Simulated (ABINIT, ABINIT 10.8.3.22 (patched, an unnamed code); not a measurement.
**LiH (Fm-3m): one start, several treatments of the self-energy**

Wanted: the gap of LiH (Fm-3m) under several approximations, with cost.

Method: PBE and many-body steps on it, plane waves, in ABINIT 10.8.3.22 (patched build).

The database entry behind the starting cell differs from later determinations by our own check (the deuteride, about 0.2 % short), so it need not match the best structure at ambient conditions.

### 1. The starting structure

The structure is cubic, space group Fm-3m (No. 225). The conventional cell has a = 4.074 Å, b = 4.074 Å, c = 4.074 Å, α = 90.00°, β = 90.00°, γ = 90.00°. Li has 6 H at 2.04 Å nearest. H has 6 Li at 2.04 Å nearest. Farther neighbours are not listed.

The cell and positions come from the Crystallography Open Database and are kept as given unless a step says otherwise.

### 2. Empty states on the mesh, 6×6×6 mesh, 120 bands

This step: ABINIT 10.8.3.22 (patched build); DFT, PBE, plane waves, norm-conserving pseudopotentials.

The sums over transitions need many empty states on a uniform mesh; this step solves for them.

Contents of run.abi:

```
acell 3*1.0 Angstrom
rprim 
  -0.000000000000 2.036750000000 2.036750000000
  2.036750000000 -0.000000000000 2.036750000000
  2.036750000000 2.036750000000 -0.000000000000
ntypat 2
znucl 3 1
natom 2
typat 1 2
xred 
  0.000000000000 0.000000000000 0.000000000000
  0.500000000000 0.500000000000 0.500000000000
pp_dirpath "pseudos"
pseudos "Li.upf, H.upf"
ecut 33
ngkpt 6 6 6
nshiftk 1
shiftk 0 0 0
kptopt 1
chksymbreak 0
iscf -2
irdden 1
istwfk *1
nband 120
nbdbuf 10
tolwfr 1e-09
nstep 60
prtvol 0
indata_prefix "in"
outdata_prefix "out"
tmpdata_prefix "tmp"
```

Started as:

```console
$ abinit run.abi > log
```

Numbers of over 12 decimals in the logs are rounded to 6 here.

The log of the run:

```text
.Version 10.8.3.22 of ABINIT. v10.8.2 released Aug 2026.

 Symmetries : space group Fm -3 m (#225); Bravais cF (face-center cubic)
[... echo of the input left out ...]
== DATASET  1 ==================================================================
-   mpi_nproc: 1, omp_nthreads: -1 (-1 if OMP is not activated)

--- !DatasetInfo
iteration_state: {dtset: 1, }
dimensions: {natom: 2, nkpt: 16, mband: 120, nsppol: 1, nspinor: 1, nspden: 1, mpw: 1056, }
cutoff_energies: {ecut:  33.0, pawecutdg:  -1.0, }
[...]
6.41402    6.41402    6.41402    6.42799    6.42799    6.44372    6.44372    6.44372
   6.45425    7.31056    7.52815    7.52833    7.53046    7.62600    7.62881    7.65710
 prteigrs : prtvol=0 or 1, do not print more k-points.

== END DATASET(S) ==============================================================
================================================================================

 -outvars: echo values of variables after computation  --------
            nband         120
             nkpt          16
          spgroup         225
 [... the other variables as echoed above ...]

 Calculation completed.
```

Elapsed: 36 s, on 1 MPI rank of Intel Xeon Platinum 8375C at 2.90GHz (Ice Lake), shared host; peak memory 0.08 GiB.

Numbers from this step:

```yaml
gap: 3.022 eV
k_of_the_valence_top: 0.5, 0.5, 0
k_of_the_conduction_bottom: 0.5, 0.5, 0
least_direct_gap: 3.022 eV
k_points_computed: 16
lowest_point_of_the_top_converged_band_above_the_valence_top: 175.6906 eV
```

On this mesh the gap is 3.022 eV.

The density comes from a self-consistent run that is not shown.

### 3. Screening, 6×6×6 mesh, 46 bands, screening to 141.5 eV

The RPA dielectric matrix is built and inverted for each q.

This step: RPA screening on PBE, plane waves, norm-conserving pseudopotentials.

run.abi: that of step 2 with these lines changed.

```diff
@@ -20,10 +20,11 @@
 chksymbreak 0
-iscf -2
-irdden 1
 istwfk *1
-nband 120
-nbdbuf 10
-tolwfr 1e-09
-nstep 60
-prtvol 0
+occopt 1
+irdwfk 1
+optdriver 3
+nband 46
+ecuteps 5.2
+inclvkb 2
+awtr 1
+symchi 1
 indata_prefix "in"
```

Started as:

```console
$ abinit run.abi > log
```

The log of the run:

```text
.Version 10.8.3.22 of ABINIT. v10.8.2 released Aug 2026.

 Symmetries : space group Fm -3 m (#225); Bravais cF (face-center cubic)
[... echo of the input left out ...]
== DATASET  1 ==================================================================
-   mpi_nproc: 1, omp_nthreads: -1 (-1 if OMP is not activated)

--- !DatasetInfo
iteration_state: {dtset: 1, }
dimensions: {natom: 2, nkpt: 16, mband: 46, nsppol: 1, nspinor: 1, nspden: 1, mpw: 1056, }
cutoff_energies: {ecut:  33.0, pawecutdg:  -1.0, }
electrons: {nelect:   4.00000000E+00, charge:   0.00000000E+00, occopt:   1.00000000E+00, tsmear:   1.00000000E-02, }

 SCREENING: Calculation of the susceptibility and dielectric matrices

 Based on a program developped by R.W. Godby, V. Olevano, G. Onida, and L. Reining.
 Incorporated in ABINIT by V. Olevano, G.-M. Rignanese, and M. Torrent.
.Using double precision arithmetic ; gwpc =  8

[... cell and pseudopotentials left out ...]
--------------------------------------------------------------------------------

 ==== K-mesh for the wavefunctions ====
 Number of points in the irreducible wedge :    16
[... list of points left out ...]
 Together with 48 symmetry operations and time-reversal symmetry
 yields   216 points in the full Brillouin Zone.

 ==== Q-mesh for the screening function ====
 Number of points in the irreducible wedge :    16
[... list of points left out ...]
 Together with 48 symmetry operations and time-reversal symmetry
 yields   216 points in the full Brillouin Zone.

 setmesh: FFT mesh size selected  =    20x   20x   20
          total number of points  =         8000

 vcoul_init : cutoff-mode = AUXILIARY_FUNCTION
 q-points for optical limit:   1
     1)      0.000010    0.000020    0.000030

- screening: taking advantage of time-reversal symmetry
- Maximum band index for partially occupied states nbvw = 2
- Remaining bands to be divided among processors   nbcw = 44
- Number of bands treated by each node ~44

 Number of electrons calculated from density =    4.0000; Expected =    4.0000
 average of density, n =  0.035077
 r_s =    1.8951
 omega_plasma =   18.0662 [eV]

 calculating chi0 at frequencies [eV] :
  1    0.000000E+00    0.000000E+00
  2    0.000000E+00    1.806615E+01

--------------------------------------------------------------------------------
  q-point number  1        q = ( 0.000000, 0.000000, 0.000000) [r.l.u.]
--------------------------------------------------------------------------------
[... chi0 elements left out ...]
 For q-point:  0.000010 0.000020 0.000030
  dielectric constant =   4.1837
  dielectric constant without local fields =   4.5871

  Average fulfillment of the sum rule on Im[epsilon] for q-point    1 :     80.79  [%]
[... wings left out ...]
  q-point number  2        q = ( 0.166667, 0.000000, 0.000000) [r.l.u.]
--------------------------------------------------------------------------------
[... chi0 elements left out ...]
  Average fulfillment of the sum rule on Im[epsilon] for q-point    2 :     92.13  [%]

 [... 14 further q-points ...]
```

Run time: 10 s. Hardware: 1 MPI rank; peak memory 0.16 GiB.

Numbers from this step:

| Property | Result |
| --- | --- |
| ε∞ with local fields, on this mesh, along the program's q direction | 4.184 |
| the same without local fields | 4.587 |
| plasma frequency | 18.07 eV |
| plane waves in the screening matrix | 59 |

Local fields lower ε∞ by 9 %.

### 4. G0W0, Godby-Needs plasmon pole

The self-energy is evaluated for the states that the input lists, and the levels follow from it, in one-shot runs by the linearised quasiparticle equation.

This step: G0W0 on PBE, plane waves, norm-conserving pseudopotentials.

run.abi: that of step 3 with these lines changed.

```diff
@@ -23,8 +23,17 @@
 irdwfk 1
-optdriver 3
+optdriver 4
 nband 46
+gwcalctyp 0
+ecutsigx 33
+symsigma 1
+nkptgw 2
+kptgw 
+  0.5000000000 0.5000000000 0.0000000000
+  0.0000000000 0.0000000000 0.0000000000
+bdgw 
+  1 5
+  1 6
 ecuteps 5.2
-inclvkb 2
-awtr 1
-symchi 1
+irdscr 1
+ppmodel 1
 indata_prefix "in"
```

Started as:

```console
$ abinit run.abi > log
```

The log of the run:

```text
.Version 10.8.3.22 of ABINIT. v10.8.2 released Aug 2026.

 Symmetries : space group Fm -3 m (#225); Bravais cF (face-center cubic)
[... echo of the input left out ...]
== DATASET  1 ==================================================================
-   mpi_nproc: 1, omp_nthreads: -1 (-1 if OMP is not activated)

--- !DatasetInfo
iteration_state: {dtset: 1, }
dimensions: {natom: 2, nkpt: 16, mband: 46, nsppol: 1, nspinor: 1, nspden: 1, mpw: 1056, }
cutoff_energies: {ecut:  33.0, pawecutdg:  -1.0, }
electrons: {nelect:   4.00000000E+00, charge:   0.00000000E+00, occopt:   1.00000000E+00, tsmear:   1.00000000E-02, }

 SIGMA: Calculation of the GW corrections

 Based on a program developped by R.W. Godby, V. Olevano, G. Onida, and L. Reining.
 Incorporated in ABINIT by V. Olevano, G.-M. Rignanese, and M. Torrent.
.Using double precision arithmetic ; gwpc =  8

[... cell and pseudopotentials left out ...]
--------------------------------------------------------------------------------

 ==== K-mesh for the wavefunctions ====
 Number of points in the irreducible wedge :    16
[... list of points left out ...]
 Together with 48 symmetry operations and time-reversal symmetry
 yields   216 points in the full Brillouin Zone.

 ==== Q-mesh for screening function ====
 Number of points in the irreducible wedge :    16
[... list of points left out ...]
 Together with 48 symmetry operations and time-reversal symmetry
 yields   216 points in the full Brillouin Zone.

 vcoul_init : cutoff-mode = AUXILIARY_FUNCTION
 q-points for optical limit:   1
     1)      0.000010    0.000020    0.000030
 setmesh: FFT mesh size selected  =    30x   30x   30
          total number of points  =        27000

 Number of electrons calculated from density =    4.0000; Expected =    4.0000
 average of density, n =  0.035077
 r_s =    1.8951
 omega_plasma =   18.0662 [eV]

 === KS Band Gaps ===
  >>>> For spin  1
   Minimum direct gap =   3.0221 [eV], located at k-point      :   0.5000  0.5000  0.0000
   Fundamental gap    =   3.0221 [eV], Top of valence bands at :   0.5000  0.5000  0.0000
                                       Bottom of conduction at :   0.5000  0.5000  0.0000
 SIGMA fundamental parameters:
 PLASMON POLE MODEL  1
 number of plane-waves for SigmaX                 1037
 number of plane-waves for SigmaC and W             59
 number of plane-waves for wavefunctions          1037
 number of bands                                    46
 number of independent spin polarizations            1
 number of spinorial components                      1
 number of k-points in IBZ                          16
 number of q-points in IBZ                          16
 number of symmetry operations                      48
 number of k-points in BZ                          216
 number of q-points in BZ                          216
 number of frequencies for dSigma/dE                 9
 frequency step for dSigma/dE [eV]                0.25
 number of omega for Sigma on real axis              0
 max omega for Sigma on real axis  [eV]           0.00
 zcut for avoiding poles [eV]                     0.10

 EPSILON^-1 parameters (SCR file):
 dimension of the eps^-1 matrix on file             59
 dimension of the eps^-1 matrix used                59
 number of plane-waves for wavefunctions          1037
 number of bands                                    46
 number of q-points in IBZ                          16
 number of frequencies                               2
 number of real frequencies                          1
 number of imag frequencies                          1

 matrix elements of self-energy operator (all in [eV])

 Perturbative Calculation

--- !SelfEnergy_ee
iteration_state: {dtset: 1, }
kpoint     : [   0.500,    0.500,    0.000, ]
spin       : 1
KS_gap     :    3.022
QP_gap     :    4.848
Delta_QP_KS:    1.826
data: !SigmaeeData |
     Band     E0 <VxcDFT>   SigX SigC(E0)      Z dSigC/dE  Sig(E)    E-E0       E
        1 -44.599 -25.708 -39.768   5.171   0.786  -0.272 -32.698  -6.990 -51.588
        2  -0.348 -11.307 -14.604   1.635   0.771  -0.296 -12.589  -1.282  -1.630
        3   2.674  -7.646  -3.654  -3.320   0.810  -0.235  -7.102   0.545   3.219
        4  10.239  -8.235  -2.665  -4.483   0.778  -0.285  -7.389   0.846  11.085
        5  10.239  -8.235  -2.665  -4.483   0.778  -0.285  -7.389   0.846  11.085

--- !SelfEnergy_ee
iteration_state: {dtset: 1, }
kpoint     : [   0.000,    0.000,    0.000, ]
spin       : 1
KS_gap     :   20.729
QP_gap     :   22.942
Delta_QP_KS:    2.213
data: !SigmaeeData |
     Band     E0 <VxcDFT>   SigX SigC(E0)      Z dSigC/dE  Sig(E)    E-E0       E
        1 -44.649 -25.626 -39.706   5.175   0.778  -0.285 -32.558  -6.933 -51.582
        2  -5.602  -9.916 -15.613   3.467   0.713  -0.403 -11.505  -1.589  -7.191
        3  15.128 -11.719  -4.658  -6.119   0.663  -0.509 -11.095   0.624  15.752
        4  17.057  -8.963  -2.437  -5.381   0.699  -0.431  -8.163   0.800  17.857
        5  17.057  -8.963  -2.437  -5.381   0.699  -0.431  -8.163   0.800  17.857
        6  17.057  -8.963  -2.437  -5.381   0.699  -0.431  -8.163   0.800  17.857

== END DATASET(S) ==============================================================
================================================================================

 -outvars: echo values of variables after computation  --------
           etotal      0.0000000000E+00
            nband          46
             nkpt          16
          spgroup         225
 [... the other variables as echoed above ...]

 Calculation completed.
```

It took 3.7 s on 1 MPI rank; peak memory 0.17 GiB.

Numbers from this step:

```
G0W0 gap on the points computed              : 4.849 eV
starting gap on the mesh                     : 3.022 eV
k of the valence top                         : 0.5, 0.5, 0
k of the conduction bottom                   : 0.5, 0.5, 0
Z at the valence top                         : 0.771
Z at the conduction bottom                   : 0.81
least direct G0W0 gap on the computed points : 4.849 eV
```

The gap on the mesh goes from 3.02 eV to 4.85 eV, a correction of +1.83 eV.

### 5. G0W0, Hybertsen-Louie plasmon pole

run.abi: that of step 4 with these lines changed.

```diff
@@ -37,3 +37,3 @@
 irdscr 1
-ppmodel 1
+ppmodel 2
 indata_prefix "in"
```

Started as:

```console
$ abinit run.abi > log
```

The log of the run:

```text
.Version 10.8.3.22 of ABINIT. v10.8.2 released Aug 2026.

 Symmetries : space group Fm -3 m (#225); Bravais cF (face-center cubic)
[... echo of the input left out ...]
== DATASET  1 ==================================================================
-   mpi_nproc: 1, omp_nthreads: -1 (-1 if OMP is not activated)

--- !DatasetInfo
iteration_state: {dtset: 1, }
dimensions: {natom: 2, nkpt: 16, mband: 46, nsppol: 1, nspinor: 1, nspden: 1, mpw: 1056, }
cutoff_energies: {ecut:  33.0, pawecutdg:  -1.0, }
electrons: {nelect:   4.00000000E+00, charge:   0.00000000E+00, occopt:   1.00000000E+00, tsmear:   1.00000000E-02, }

 SIGMA: Calculation of the GW corrections

 Based on a program developped by R.W. Godby, V. Olevano, G. Onida, and L. Reining.
 Incorporated in ABINIT by V. Olevano, G.-M. Rignanese, and M. Torrent.
.Using double precision arithmetic ; gwpc =  8

[... cell and pseudopotentials left out ...]
--------------------------------------------------------------------------------

 ==== K-mesh for the wavefunctions ====
 Number of points in the irreducible wedge :    16
[... list of points left out ...]
 Together with 48 symmetry operations and time-reversal symmetry
 yields   216 points in the full Brillouin Zone.

 ==== Q-mesh for screening function ====
 Number of points in the irreducible wedge :    16
[... list of points left out ...]
 Together with 48 symmetry operations and time-reversal symmetry
 yields   216 points in the full Brillouin Zone.

 vcoul_init : cutoff-mode = AUXILIARY_FUNCTION
 q-points for optical limit:   1
     1)      0.000010    0.000020    0.000030
 setmesh: FFT mesh size selected  =    30x   30x   30
          total number of points  =        27000

 Number of electrons calculated from density =    4.0000; Expected =    4.0000
[...]
number of omega for Sigma on real axis              0
 max omega for Sigma on real axis  [eV]           0.00
 zcut for avoiding poles [eV]                     0.10

 EPSILON^-1 parameters (SCR file):
 dimension of the eps^-1 matrix on file             59
 dimension of the eps^-1 matrix used                59
 number of plane-waves for wavefunctions          1037
 number of bands                                    46
 number of q-points in IBZ                          16
 number of frequencies                               2
 number of real frequencies                          1
 number of imag frequencies                          1

 matrix elements of self-energy operator (all in [eV])

 Perturbative Calculation

--- !SelfEnergy_ee
iteration_state: {dtset: 1, }
kpoint     : [   0.500,    0.500,    0.000, ]
spin       : 1
KS_gap     :    3.022
QP_gap     :    4.773
Delta_QP_KS:    1.751
data: !SigmaeeData |
     Band     E0 <VxcDFT>   SigX SigC(E0)      Z dSigC/dE  Sig(E)    E-E0       E
        1 -44.599 -25.708 -39.768   6.327   0.788  -0.270 -31.799  -6.091 -50.689
        2  -0.348 -11.307 -14.604   1.423   0.838  -0.193 -12.877  -1.570  -1.918
        3   2.674  -7.646  -3.654  -3.779   0.851  -0.175  -7.465   0.182   2.856
[...]
--- !SelfEnergy_ee
iteration_state: {dtset: 1, }
kpoint     : [   0.000,    0.000,    0.000, ]
spin       : 1
KS_gap     :   20.729
QP_gap     :   24.112
Delta_QP_KS:    3.383
data: !SigmaeeData |
     Band     E0 <VxcDFT>   SigX SigC(E0)      Z dSigC/dE  Sig(E)    E-E0       E
[...]
5  17.057  -8.963  -2.437  -5.491   0.815  -0.227  -8.120   0.843  17.900
        6  17.057  -8.963  -2.437  -5.491   0.815  -0.227  -8.120   0.843  17.900

== END DATASET(S) ==============================================================
================================================================================

 -outvars: echo values of variables after computation  --------
           etotal      0.0000000000E+00
            nband          46
             nkpt          16
          spgroup         225
 [... the other variables as echoed above ...]

 Calculation completed.
```

The job ended after 3.7 s (1 MPI rank; peak memory 0.17 GiB).

Numbers from this step:

| Property | Result |
| --- | --- |
| G0W0 gap on the points computed | 4.774 eV |
| starting gap on the mesh | 3.022 eV |
| k of the valence top | 0.5, 0.5, 0 |
| k of the conduction bottom | 0.5, 0.5, 0 |
| Z at the valence top | 0.838 |
| Z at the conduction bottom | 0.851 |
| least direct G0W0 gap on the computed points | 4.774 eV |

Against G0W0 in ABINIT (6×6×6 mesh, 46 bands, screening to 141.5 eV, Godby-Needs plasmon pole), the gap moves by −0.075 eV.

### 6. G0W0, Engel-Farid plasmon pole

run.abi: that of step 5 with these lines changed.

```diff
@@ -37,3 +37,3 @@
 irdscr 1
-ppmodel 2
+ppmodel 4
 indata_prefix "in"
```

Started as:

```console
$ abinit run.abi > log
```

The log of the run:

```text
.Version 10.8.3.22 of ABINIT. v10.8.2 released Aug 2026.

 Symmetries : space group Fm -3 m (#225); Bravais cF (face-center cubic)
[... echo of the input left out ...]
== DATASET  1 ==================================================================
-   mpi_nproc: 1, omp_nthreads: -1 (-1 if OMP is not activated)

--- !DatasetInfo
iteration_state: {dtset: 1, }
dimensions: {natom: 2, nkpt: 16, mband: 46, nsppol: 1, nspinor: 1, nspden: 1, mpw: 1056, }
cutoff_energies: {ecut:  33.0, pawecutdg:  -1.0, }
[...]
Band     E0 <VxcDFT>   SigX SigC(E0)      Z dSigC/dE  Sig(E)    E-E0       E
[...]
5  17.057  -8.963  -2.437  -5.310   0.762  -0.312  -8.036   0.927  17.984
        6  17.057  -8.963  -2.437  -5.310   0.762  -0.312  -8.036   0.927  17.984

== END DATASET(S) ==============================================================
================================================================================

 -outvars: echo values of variables after computation  --------
           etotal      0.0000000000E+00
            nband          46
             nkpt          16
          spgroup         225
 [... the other variables as echoed above ...]

 Calculation completed.
```

Wall time 2.6 s (1 MPI rank); peak memory 0.17 GiB.

This step gave:

| Property | Result |
| --- | --- |
| G0W0 gap on the points computed | 4.869 eV |
| starting gap on the mesh | 3.022 eV |
| k of the valence top | 0.5, 0.5, 0 |
| k of the conduction bottom | 0.5, 0.5, 0 |
| least direct G0W0 gap on the computed points | 4.869 eV |

Against G0W0 in ABINIT (6×6×6 mesh, 46 bands, screening to 141.5 eV, Godby-Needs plasmon pole), the gap moves by +0.020 eV.

(Continued in part 2 of 2.)

[Paths, hosts, dates, memory and timing lines, banners, echoed tables and standing remarks are left out of the program output.]

[Logs are printed without paths, hosts, clocks, repeated set-up lines and the standing remarks that a program may print on its own settings, such as how far it seeks lower states.]

[Runs of the session that timed out or met a known fault of the program may be left out.]

[Hosts, paths, dates, database ids (printed as entryN), source tags and the programs' standing remarks are cut or masked in the printed files.]

[G0W0 gaps are taken among the corrected bands and points alone; a level outside them can change the order at an edge.]

[Where the unnamed code stands beside ABINIT at settings called matched, ABINIT's density can come from a denser mesh and the files from another edition; pairs whose starting gaps differed by over 0.03 eV were left out, so agreement reads better than it is.]
